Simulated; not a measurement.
# Charge state −1 of Lu_B in BP (F-43m)

How does the lattice of BP (F-43m) respond to Lu_B at charge −1, and which states lie at the filling edge? The model is a cell of 54 host atoms with 1 B taken out and 1 Lu put in.

Main program and level: unnamed code; plane-wave PAW DFT, r2SCAN; relaxation and single points of a defect supercell at fixed charge in a uniform background.

### Step 1. The structure

The cell holds 54 atoms: 26 B, 27 P and 1 Lu. Its edges and angles: a = 9.623 Å, b = 9.623 Å, c = 9.623 Å, α = 60.0°, β = 60.0°, γ = 60.0°. It derives from BP (space group F-43m). Nearest the centre at fractional (0.667, 0.333, 0.667): Lu47 at 0.00 Å, P22 at 1.96 Å, P40 at 1.96 Å, P24 at 1.96 Å, P28 at 1.96 Å, B41 at 3.21 Å, B35 at 3.21 Å, B29 at 3.21 Å. The cell carries charge −1.

Coordinates:

```xyz
54
Lattice="0.0000 6.8046 6.8046 6.8046 0.0000 6.8046 6.8046 6.8046 0.0000" Properties=species:S:1:pos:R:3 pbc="T T T"
B     0.0000    0.0000    0.0000
P     3.4023    3.4023    3.4023
B     2.2682    2.2682    0.0000
P     5.6705    5.6705    3.4023
B     4.5364    4.5364    0.0000
P     7.9386    7.9386    3.4023
B     2.2682    0.0000    2.2682
P     5.6705    3.4023    5.6705
B     4.5364    2.2682    2.2682
P     7.9386    5.6705    5.6705
B     6.8046    4.5364    2.2682
P    10.2068    7.9386    5.6705
B     4.5364    0.0000    4.5364
P     7.9386    3.4023    7.9386
B     6.8046    2.2682    4.5364
P    10.2068    5.6705    7.9386
B     9.0727    4.5364    4.5364
P    12.4750    7.9386    7.9386
B     0.0000    2.2682    2.2682
P     3.4023    5.6705    5.6705
B     2.2682    4.5364    2.2682
P     5.6705    7.9386    5.6705
B     4.5364    6.8046    2.2682
P     7.9386   10.2068    5.6705
B     2.2682    2.2682    4.5364
P     5.6705    5.6705    7.9386
B     4.5364    4.5364    4.5364
P     7.9386    7.9386    7.9386
B     6.8046    6.8046    4.5364
P    10.2068   10.2068    7.9386
B     4.5364    2.2682    6.8046
P     7.9386    5.6705   10.2068
B     6.8046    4.5364    6.8046
P    10.2068    7.9386   10.2068
B     9.0727    6.8046    6.8046
P    12.4750   10.2068   10.2068
B     0.0000    4.5364    4.5364
P     3.4023    7.9386    7.9386
B     2.2682    6.8046    4.5364
P     5.6705   10.2068    7.9386
B     4.5364    9.0727    4.5364
P     7.9386   12.4750    7.9386
B     2.2682    4.5364    6.8046
P     5.6705    7.9386   10.2068
B     4.5364    6.8046    6.8046
P     7.9386   10.2068   10.2068
Lu    6.8046    9.0727    6.8046
P    10.2068   12.4750   10.2068
B     4.5364    4.5364    9.0727
P     7.9386    7.9386   12.4750
B     6.8046    6.8046    9.0727
P    10.2068   10.2068   12.4750
B     9.0727    9.0727    9.0727
P    12.4750   12.4750   12.4750
```

Known beforehand: the electronic dielectric constant, 9.31, and the static one, 9.42, computed on the host (DFPT, PBEsol, on the r2SCAN cell), and a cell off the functional's own equilibrium shifts the ionic part.

The cell's shortest repeat is 9.6 Å.

Spin is on, and the cell's moment is fixed at 1 μB.

### Step 2. Relaxing the atoms, r2SCAN

Each atom starts 0.05 Å or so off its site in a random direction: a symmetric start keeps its symmetry, and would miss off-centre moves and Jahn–Teller distortions. Forces are taken on a 2×2×2 shifted mesh. The cell holds 1 electron more than the neutral one, with a uniform background that keeps it neutral on the whole. The electron count is odd, so at least one spin is unpaired; this run locks the moment at 1 μB.

Contents of qm1_M1.relax/input.yaml:

```yaml
crystal:
  lattice:
    - [0.0, 2.26818541, 2.26818541]
    - [2.26818541, 0.0, 2.26818541]
    - [2.26818541, 2.26818541, 0.0]
  atoms:
    - { symbol: B, position: [0.0, 0.0, 0.0] }
    - { symbol: P, position: [0.75, 0.75, 0.75] }
  supercell: [3, 3, 3]
  defects: [{ substitution: { at: 46, symbol: Lu } }]
total_charge: -1
basis:
  ecutwfc: 500
  xc_grid: 2
hamiltonian:
  xc: r2scan
  pseudopotentials: { kind: paw, paw: { folder: soft_1 } }
kpoints:
  mp_grid: { grid: [2, 2, 2], shift: [0.5, 0.5, 0.5] }
magnetization:
  spin_polarized: true
  initial_magnetization: 1
  spin_locking: { lock_magnetization: hard }
scf:
  occupations: { method: fixed }
  max_iter: 60
output:
  forces: true
  charged_corrections: { epsilon: 9.31, static_epsilon: 9.42 }
relax:
  f_tol: 0.02
  max_steps: 80
  random_displacement: { amplitude: 0.05, seed: 9695 }
checkpoint:
  write: "../qm1_M1.relax.run"
  compress: false
  write_wavefunctions: true
  write_every: 100000
```

The run is started by

```console
$ dft run input.yaml --threads 4 --pin off --max-ram 7536MiB --backend cpu --events-out ev --progress --plain --runs-dir out
```

Numbers of over 12 decimals in the logs are rounded to 6 here.

Log:

```text
[... repeated set-up lines and file paths are left out, and long positions are rounded to six places ...]
Warning: This run holds its total moment fixed (magnetization.spin_locking.lock_magnetization: hard) and mixes its density by anderson or broyden (scf.mixing.algorithm, typed or taken by auto). [...]
Engine: dft, aarch64-unknown-linux-gnu
Pseudopotentials: kind: paw
Pseudopotential: B, paw, valence charge 3, recommended cutoff 500 eV (meta_gga), soft_1/B.paw
Pseudopotential: P, paw, valence charge 5, recommended cutoff 500 eV (meta_gga), soft_1/P.paw
Pseudopotential: Lu, paw, valence charge 25, recommended cutoff 500 eV (meta_gga), soft_1/Lu.paw
Functional definition: r2SCAN
  parameter k0 = 0.174
  parameter k1 = 0.065
  parameter a1 = 4.9479
  exchange = r2scan_x(k0 = k0, k1 = k1, a1 = a1)
  correlation = r2scan_c
Crystal: 54 atoms, lattice volume = 630.129 Å³
Basis set: ecut = 500 eV, 16049 PW (Γ), exchange–correlation on 144×144×144 points (8 copies of the dense FFT grid, shifted against one another)
Bands: 174, of which v1, the nominal top of the filled ones, is band 120 counted from 1 (119 counted from 0)
Symmetry: 1 space group operations
k-points: 4 of 8 (time reversal used)
Non-local potential: B, projectors of the file, l = 0: 2, l = 1: 2, l = 2: 1
Non-local potential: P, projectors of the file, l = 0: 2, l = 1: 2, l = 2: 1
Non-local potential: Lu, projectors of the file, l = 0: 3, l = 1: 2, l = 2: 2, l = 3: 3
PAW form: soft (Blöchl's): semilocal exchange-correlation on the pseudo side does not see the compensation charge
PAW frozen core: B, regenerated for the run's functional (the file was generated under x = pbe(κ = 0.804, μ = 0.219515), c = pbe(β = 0.066725))
PAW frozen core: P, regenerated for the run's functional (the file was generated under x = pbe(κ = 0.804, μ = 0.219515), c = pbe(β = 0.066725))
PAW frozen core: Lu, regenerated for the run's functional (the file was generated under x = pbe(κ = 0.804, μ = 0.219515), c = pbe(β = 0.066725))
PAW one-centre angular grid: B, 302 points (default); XC on 223 of its mesh's 2233 points in the sphere
PAW one-centre angular grid: P, 302 points (default); XC on 160 Gauss nodes
PAW one-centre angular grid: Lu, 974 points (default); XC on 160 Gauss nodes
Initial density: superposition of atomic densities (chi_scale 0.1, normalization cell, long waves kept (reshape's long-wave potential 0.17 eV rms))
Starting moments: Σ|m| = 1 μB on 54 of 54 sites
Initial wavefunctions: pseudopotential atomic-orbital guess
Functional: x = r2scan, c = r2scan; τ floored in thin density (d = 2e-4 eV/Å³)
SCF iter   1: F=—  HF=-39336.210064 eV  |F-HF|=—  |Δ(HF+E_count)|=         —  Δρ=5.03e-2 (↑5.03e-2 ↓4.99e-2)  dr2=1.78e2  dr2_τ=2.23e0  dr2_m=5.82e-3  M=1.000 μB ∫|m|=1.000 μB  β_m=1.20  ethr=3.10e-3  ⟨swp⟩=6.0  Hψ=5502  notcnv=0  defer=416
preconditioner: auto → Resta (q_TF=auto, 2.321 Å⁻¹)  ε∞=4.6  [insulator: Δε(μ)=0.090 eV  Ē_g=11.769 eV  n_scr=136 (ndim 8)  ℏωp=22.5 eV  f_vac=0.000  ε∞_Penn≈4.6]
spin=Collinear: Resta preconditioning applied to the charge; magnetization (m = ρ↑ − ρ↓) channel mixes plain (no charge-response kernel on spin).
SCF iter   2: F=—  HF=-39313.625795 eV  |F-HF|=—  |Δ(HF+E_count)|=    2.26e1  Δρ=3.12e-2 (↑3.11e-2 ↓3.12e-2)  dr2=2.84e1  dr2_τ=3.73e-1  dr2_m=4.27e-2  M=1.000 μB ∫|m|=1.097 μB  β_m=1.20  ethr=3.10e-3  ⟨swp⟩=5.0  Hψ=2887  notcnv=0  defer=415  κ⁻¹=1.0e0(r=1)
SCF iter   3: F=—  HF=-39310.707652 eV  |F-HF|=—  |Δ(HF+E_count)|=    2.92e0  Δρ=1.98e-2 (↑1.95e-2 ↓1.98e-2)  dr2=1.09e1  dr2_τ=3.79e-2  dr2_m=7.59e-3  M=1.000 μB ∫|m|=1.097 μB  β_m=1.20  ethr=3.10e-3  ⟨swp⟩=2.5  Hψ=2465  notcnv=0  defer=411  κ⁻¹=4.6e-2(r=2)
SCF iter   4: F=—  HF=-39309.460440 eV  |F-HF|=—  |Δ(HF+E_count)|=    1.25e0  Δρ=8.49e-3 (↑8.35e-3 ↓8.49e-3)  dr2=2.07e0  dr2_τ=1.39e-2  dr2_m=3.93e-3  M=1.000 μB ∫|m|=1.120 μB  β_m=1.20  ethr=3.10e-3  ⟨swp⟩=4.1  Hψ=2306  notcnv=0  defer=412  κ⁻¹=1.1e-2(r=3)
SCF iter   5: F=—  HF=-39309.378114 eV  |F-HF|=—  |Δ(HF+E_count)|=   8.23e-2  Δρ=4.29e-3 (↑3.94e-3 ↓4.29e-3)  dr2=5.91e-1  dr2_τ=4.34e-3  dr2_m=2.02e-3  M=1.000 μB ∫|m|=1.059 μB  β_m=1.20  ethr=8.68e-4  ⟨swp⟩=2.0  Hψ=1745  notcnv=0  defer=417  κ⁻¹=2.5e-3(r=4)
SCF iter   6: F=—  HF=-39309.346928 eV  |F-HF|=—  |Δ(HF+E_count)|=   3.12e-2  Δρ=1.90e-3 (↑1.90e-3 ↓1.68e-3)  dr2=7.38e-2  dr2_τ=4.65e-4  dr2_m=6.39e-4  M=1.000 μB ∫|m|=1.048 μB  β_m=1.20  ethr=2.47e-4  ⟨swp⟩=3.4  Hψ=2006  notcnv=0  defer=420  κ⁻¹=5.1e-4(r=5)
SCF iter   7: F=—  HF=-39309.351603 eV  |F-HF|=—  |Δ(HF+E_count)|=   4.67e-3  Δρ=8.12e-4 (↑7.64e-4 ↓8.12e-4)  dr2=1.88e-2  dr2_τ=2.13e-4  dr2_m=6.48e-5  M=1.000 μB ∫|m|=1.058 μB  β_m=1.20  ethr=3.09e-5  ⟨swp⟩=4.0  Hψ=2184  notcnv=0  defer=420  κ⁻¹=7.2e-5(r=6)
SCF iter   8: F=—  HF=-39309.353290 eV  |F-HF|=—  |Δ(HF+E_count)|=   1.69e-3  Δρ=3.92e-4 (↑3.68e-4 ↓3.92e-4)  dr2=1.83e-3  dr2_τ=5.88e-5  dr2_m=5.12e-5  M=1.000 μB ∫|m|=1.064 μB  β_m=1.20  ethr=7.87e-6  ⟨swp⟩=3.0  Hψ=2437  notcnv=0  defer=420  κ⁻¹=9.6e-6(r=7)
SCF iter   9: F=—  HF=-39309.354247 eV  |F-HF|=—  |Δ(HF+E_count)|=   9.57e-4  Δρ=2.28e-4 (↑2.28e-4 ↓2.24e-4)  dr2=6.80e-4  dr2_τ=1.35e-5  dr2_m=2.77e-6  M=1.000 μB ∫|m|=1.060 μB  β_m=1.20  ethr=7.64e-7  ⟨swp⟩=2.5  Hψ=1988  notcnv=0  defer=420  κ⁻¹=1.6e-6(r=8)
SCF iter  10: F=—  HF=-39309.354638 eV  |F-HF|=—  |Δ(HF+E_count)|=   3.91e-4  Δρ=1.06e-4 (↑9.49e-5 ↓1.06e-4)  dr2=1.37e-4  dr2_τ=1.75e-6  dr2_m=2.20e-6  M=1.000 μB ∫|m|=1.058 μB  β_m=1.20  ethr=2.84e-7  ⟨swp⟩=2.0  Hψ=1969  notcnv=0  defer=420  κ⁻¹=3.9e-6(r=8)
SCF iter  11: F=—  HF=-39309.354691 eV  |F-HF|=—  |Δ(HF+E_count)|=   5.25e-5  Δρ=5.25e-5 (↑5.25e-5 ↓4.85e-5)  dr2=3.84e-5  dr2_τ=3.74e-7  dr2_m=1.78e-7  M=1.000 μB ∫|m|=1.058 μB  β_m=1.20  ethr=5.72e-8  ⟨swp⟩=2.0  Hψ=1970  notcnv=0  defer=420  κ⁻¹=4.0e-7(r=8)
SCF iter  12: F=—  HF=-39309.354680 eV  |F-HF|=—  |Δ(HF+E_count)|=   1.02e-5  Δρ=1.30e-5 (↑1.17e-5 ↓1.30e-5)  dr2=1.82e-6  dr2_τ=4.55e-8  dr2_m=4.05e-8  M=1.000 μB ∫|m|=1.059 μB  β_m=1.20  ethr=4.18e-9  ⟨swp⟩=3.0  Hψ=4460  notcnv=0  κ⁻¹=1.1e-6(r=8)
SCF iter  13: F=-39309.354681 eV  HF=-39309.354681 eV  |F-HF|=4.27e-7  |Δ(HF+E_count)|=   1.50e-7  Δρ=5.44e-6 (↑5.33e-6 ↓5.44e-6)  dr2=6.73e-7  dr2_τ=9.12e-9  dr2_m=1.28e-8  M=1.000 μB ∫|m|=1.059 μB  ethr=7.63e-10  ⟨swp⟩=4.0  Hψ=3591  notcnv=0
SCF 1 converged in 13 iterations: F = -39309.354681 eV  dr2 = 6.73e-7
  greatest PAW one-centre occupation: 0.998 electrons in one spin orbital (limit 2), on the Lu atom at site 46 (counted from 0), in its partial waves of l = 0
[...]
relax step   8: F+E_penalty+E_count = -39321.61963722 eV  Δ(F+E_penalty+E_count) = -8.602e-2 eV  max|allowed force component| = 1.798e-1 eV/Å  Δτ_max = 0.2000 Å  (7 SCF iters, dr2 threshold 1.00e-4 eV, accepted)
relax step   9: F+E_penalty+E_count = -39321.62879678 eV  Δ(F+E_penalty+E_count) = -9.160e-3 eV  max|allowed force component| = 1.294e-1 eV/Å  Δτ_max = 0.0615 Å  (8 SCF iters, dr2 threshold 2.29e-6 eV, accepted)
relax step  10: F+E_penalty+E_count = -39321.63336354 eV  Δ(F+E_penalty+E_count) = -4.567e-3 eV  max|allowed force component| = 6.138e-2 eV/Å  Δτ_max = 0.0598 Å  (8 SCF iters, dr2 threshold 1.19e-6 eV, accepted)
relax step  11: F+E_penalty+E_count = -39321.63463916 eV  Δ(F+E_penalty+E_count) = -1.276e-3 eV  max|allowed force component| = 9.613e-3 eV/Å  Δτ_max = 0.0149 Å  (6 SCF iters, dr2 threshold 8.48e-7 eV, accepted)
iter 1 solved again at ethr=2.91e-10 eV; its pass at ethr=3.10e-3 eV (dr2=6.94e-7 eV) is discarded
SCF iter   1: F=—  HF=-39321.634639 eV  |F-HF|=—  |Δ(HF+E_count)|=         —  Δρ=6.02e-6 (↑6.01e-6 ↓6.02e-6)  dr2=6.94e-7  dr2_τ=6.51e-9  dr2_m=1.81e-9  M=1.000 μB ∫|m|=1.034 μB  β_m=1.20  ethr=2.91e-10  ⟨swp⟩=1.0  Hψ=3264  notcnv=0  defer=413
SCF iter   2: F=—  HF=-39321.634639 eV  |F-HF|=—  |Δ(HF+E_count)|=   6.96e-8  Δρ=4.46e-6 (↑4.43e-6 ↓4.46e-6)  dr2=3.48e-7  dr2_τ=3.12e-9  dr2_m=1.45e-10  M=1.000 μB ∫|m|=1.034 μB  β_m=1.20  ethr=2.91e-10  ⟨swp⟩=2.0  Hψ=1724  notcnv=0  defer=414  κ⁻¹=1.0e0(r=1)
SCF iter   3: F=-39321.634639 eV  HF=-39321.634639 eV  |F-HF|=2.71e-8  |Δ(HF+E_count)|=   1.50e-7  Δρ=2.16e-6 (↑2.16e-6 ↓2.08e-6)  dr2=5.83e-8  dr2_τ=5.61e-10  dr2_m=2.07e-10  M=1.000 μB ∫|m|=1.034 μB  ethr=4.18e-11  ⟨swp⟩=3.5  Hψ=4781  notcnv=0
SCF 12 converged in 3 iterations: F = -39321.634639 eV  dr2 = 5.83e-8
relax step  12: F+E_penalty+E_count = -39321.63463941 eV  Δ(F+E_penalty+E_count) = -2.506e-7 eV  max|allowed force component| = 9.632e-3 eV/Å  Δτ_max = 0.0000 Å  (3 SCF iters, accepted)
NSCF: frozen V_eff on 4 k-points
the band table was solved once a step of the walk had ended and its energy, with any forces and stress, was formed, with the checks that follow a solve (7908 applications of the Hamiltonian). They found nothing against the state; [...]
iter 1 solved again at ethr=2.44e-11 eV; its pass at ethr=3.10e-3 eV (dr2=5.83e-8 eV) is discarded
SCF iter   1: F=—  HF=-39321.634639 eV  |F-HF|=—  |Δ(HF+E_count)|=         —  Δρ=2.16e-6 (↑2.16e-6 ↓2.08e-6)  dr2=5.83e-8  dr2_τ=5.61e-10  dr2_m=2.07e-10  M=1.000 μB ∫|m|=1.034 μB  β_m=1.20  ethr=2.44e-11  ⟨swp⟩=1.0  Hψ=3896  notcnv=0
SCF iter   2: F=-39321.634639 eV  HF=-39321.634639 eV  |F-HF|=1.69e-8  |Δ(HF+E_count)|=   1.42e-8  Δρ=1.60e-6 (↑1.60e-6 ↓1.60e-6)  dr2=3.40e-8  dr2_τ=2.98e-10  dr2_m=1.27e-11  M=1.000 μB ∫|m|=1.034 μB  ethr=2.44e-11  ⟨swp⟩=3.0  Hψ=3327  notcnv=0
SCF 13 converged in 2 iterations: F = -39321.634639 eV  dr2 = 3.40e-8
NSCF: frozen V_eff on 4 k-points
the band table was solved once a step of the walk had ended and its energy, with any forces and stress, was formed, with the checks that follow a solve (5019 applications of the Hamiltonian). They found nothing against the state; [...]
SCF converged after 2 iterations
Stability not checked: this state was not tested for a lower state beside it, because the mixer in use, unlike msr1, does not test its closes by its own steps (another_mixer; see scf.mixing.algorithm and scf.lower_state_search)
Magnetization: 1.0000 μB (120.0000 up, 119.0000 down)
Absolute magnetization: 1.0397 μB (∫|ρ↑−ρ↓|, with the PAW one-centre terms)
Spin contamination: 0.0014 ħ² per cell (⟨S²⟩ above its minimum at these occupations)
Per-site moments (μB) at R_I (Å): [(0.00238389, 0.808752), (0.00289937, 0.798808), (0.00552116, 0.807210), [... 51 left out ...]
Free energy (F): -39321.634639 eV
Harris-Foulkes:  -39321.634639 eV  (|F-HF|=1.69e-8)
Internal energy: -39321.634639 eV  (E = F + TS)
E sigma→0 (E₀):  -39321.634639 eV
Fermi energy:    11.347102 (↑ 11.390592, ↓ 10.191184) eV
--- Per-component energies (eV) ---
  E_band       = 544.596468
  E_kinetic    = 3686.044164
  E_local      = -11017.639983  (includes V_loc(G=0)·N_el)
  E_nonlocal   = 1720.502154
  E_hartree    = 4609.930483
  E_xc         = -2938.970617
  E_vxc        = -3223.191137  (∫ρ·V_xc dr)
  E_paw        = -24782.686449  (= ΣΔE_a)
  E_vpaw       = 9.249417  (= ΣTr[D̂ρ^β])
  E_aug_tail   = -0.000004  (compensation charges beyond the density's cutoff)
  E_vtau       = 149.770475  (kinetic-family band-sum trace: ∫τ·v_τ [+ j·A + Jᵃ·Aᵃ] dr)
  E_ewald      = -10596.555255
  E_core_change = -2.259134  (= ΣΔE_core)
  E_smearing   = -0.000000  (= −TS)
  E_closure    = 0.000000  (closes the sum)
  E_deformation_potential = -16.967161  (in the stress; not in F)
  Σ components = -39321.634639   (vs F -39321.634639, Δ=0.00e0)
--- Forces (eV/Å), atoms counted from 1 ---
  atom   1  B      0.00176558    -0.00071597     0.00066232
  atom   2  P      0.00100145     0.00351615    -0.00230566
  [... 19 atoms left out ...]
  atom  22  P     -0.00524803     0.00310028     0.00952102
  [... 1 atom left out ...]
  atom  24  P      0.00132562     0.00597503    -0.00449997
  atom  25  B     -0.00286441    -0.00032120     0.00225035
  [... 2 atoms left out ...]
  atom  28  P      0.00454524    -0.00042133     0.00061239
  atom  29  B      0.00258511     0.00140150    -0.00110585
  [... 5 atoms left out ...]
  atom  35  B     -0.00135441    -0.00075606    -0.00052728
  [... 4 atoms left out ...]
  atom  40  P      0.00449695     0.00690898    -0.00083212
  atom  41  B      0.00077472     0.00626962    -0.00416225
  [... 3 atoms left out ...]
  atom  45  B      0.00070090    -0.00138172    -0.00050133
  [... 1 atom left out ...]
  atom  47  Lu    -0.00275436    -0.00419733    -0.00468442
  [... 7 atoms left out ...]
  max |Σ_I F_I| component: 5.53e-3 eV/Å
--- Charged-cell corrections in eV (Makov–Payne, q = -1.000 e, ε = 9.420) ---
  F (periodic)     = -39321.634639  (uncorrected; the corrections below are reported, never added to it)
  E_corr1          = +0.257494  (monopole, q²α_M/2εL)
  F Makov-Payne    = -39321.377145  (F + E_corr1; no measured alignment; for a localised charge, not one spread in a band: unchecked)
  no potential alignment in this run, which stands beside a crystal: run the host's input off dft write-host-input, and read the two finished runs by dft place-levels (neither reads a slab, a wire or a sheet, whose cell leaves a vacuum)
--- Band table (eV; the first three rows and the last of 8) ---
  k-point 0 ↑: bands = ["-46.7428", "-17.1373", "-17.0661", "-16.9769", [... 166 left out ...] "16.3672", "16.4457", "16.7164", "16.9731"]
  k-point 1 ↑: bands = ["-46.7428", "-17.1373", "-17.0661", "-16.9769", [... 166 left out ...] "16.1314", "16.1579", "16.2851", "16.3295"]
  [... further k-points left out ...]
--- Relaxed structure (12 steps of the walk, 12 accepted, 0 SCFs on fresh bases) ---
  F+E_penalty+E_count = -39321.63463941 eV   max|allowed force component| = 9.632e-3 eV/Å
  atoms:
    - { symbol: B, position: [-0.000482, 0.001170, 0.003068] }
    - { symbol: P, position: [0.249145, 0.251530, 0.249962] }
    [... 19 atoms left out ...]
    - { symbol: P, position: [0.538012, 0.206478, 0.543750] }
    [... 1 atom left out ...]
    - { symbol: P, position: [0.580915, 0.249304, 0.917400] }
    - { symbol: B, position: [0.333114, 0.333380, 0.003509] }
    [... 2 atoms left out ...]
    - { symbol: P, position: [0.572754, 0.617333, 0.583133] }
    - { symbol: B, position: [0.324946, 0.339411, 0.672118] }
    [... 5 atoms left out ...]
    - { symbol: B, position: [0.329549, 0.673228, 0.670380] }
    [... 4 atoms left out ...]
    - { symbol: P, position: [0.949151, 0.241033, 0.583107] }
    - { symbol: B, position: [0.671069, -0.006644, 0.671983] }
    [... 3 atoms left out ...]
    - { symbol: B, position: [0.667084, 0.335361, 0.320186] }
    [... 1 atom left out ...]
    - { symbol: Lu, position: [0.661830, 0.329965, 0.592440] }
    [... 7 atoms left out ...]
```

Wall time 13 min (4 threads of Arm Neoverse V1, shared host); peak memory 3.8 GiB; 51 min of CPU time.

Relaxation path:

```tsv
step	energy less that of the first step (eV)	largest force component (eV/Å)
1	0.0000	10.3000
2	-7.8988	4.4272
3	-11.3197	1.0550
4	-11.7109	0.6358
5	-11.9075	0.6048
6	-12.1549	0.5571
7	-12.1789	0.6756
8	-12.2650	0.1798
9	-12.2741	0.1294
10	-12.2787	0.0614
11	-12.2800	0.0096
12	-12.2800	0.0096
```

The atoms that moved most (Å, from the sites as typed, ahead of the random displacement, the mean shift of all atoms taken out):

```tsv
atom	dx	dy	dz	length
P22	-0.571	-0.573	-0.603	1.009
Lu47	-0.534	-0.533	-0.054	0.756
P40	-0.069	0.225	0.162	0.285
P28	0.224	-0.068	0.161	0.284
B45	-0.082	-0.082	0.018	0.117
B11	0.060	0.066	0.049	0.102
B53	0.066	0.060	0.049	0.102
P20	-0.055	-0.054	0.003	0.077
```

The largest force component ends at 0.0096 eV/Å, within the tolerance of 0.02 eV/Å. The energy fell by 12.28 eV, counted from the randomly displaced start.

Neighbours of Lu47 at the end:

```tsv
atom	distance (Å)
P22	2.363
P40	2.418
P28	2.418
B45	2.570
P24	2.594
B41	2.896
B29	2.897
B9	2.961
B51	2.962
```

Among the atoms that came to bonding distance: P22–P4 2.45 Å (from 3.21); P22–P34 2.45 Å (from 3.21).

(Continued in part 2 of 2.)

[Logs are printed without paths, hosts, clocks, repeated set-up lines and the standing remarks that a program may print on its own settings, such as how far it seeks lower states.]

[Hosts, paths, dates, database ids (printed as entryN), source tags and the programs' standing remarks are cut or masked in the printed files.]

[A defect's name tells the site on which it was built; relaxed atoms can leave that site.]

[For some hosts the program warned that the k-mesh of the response run may be too coarse for force constants and the static dielectric constant; such warnings are not shown here.]
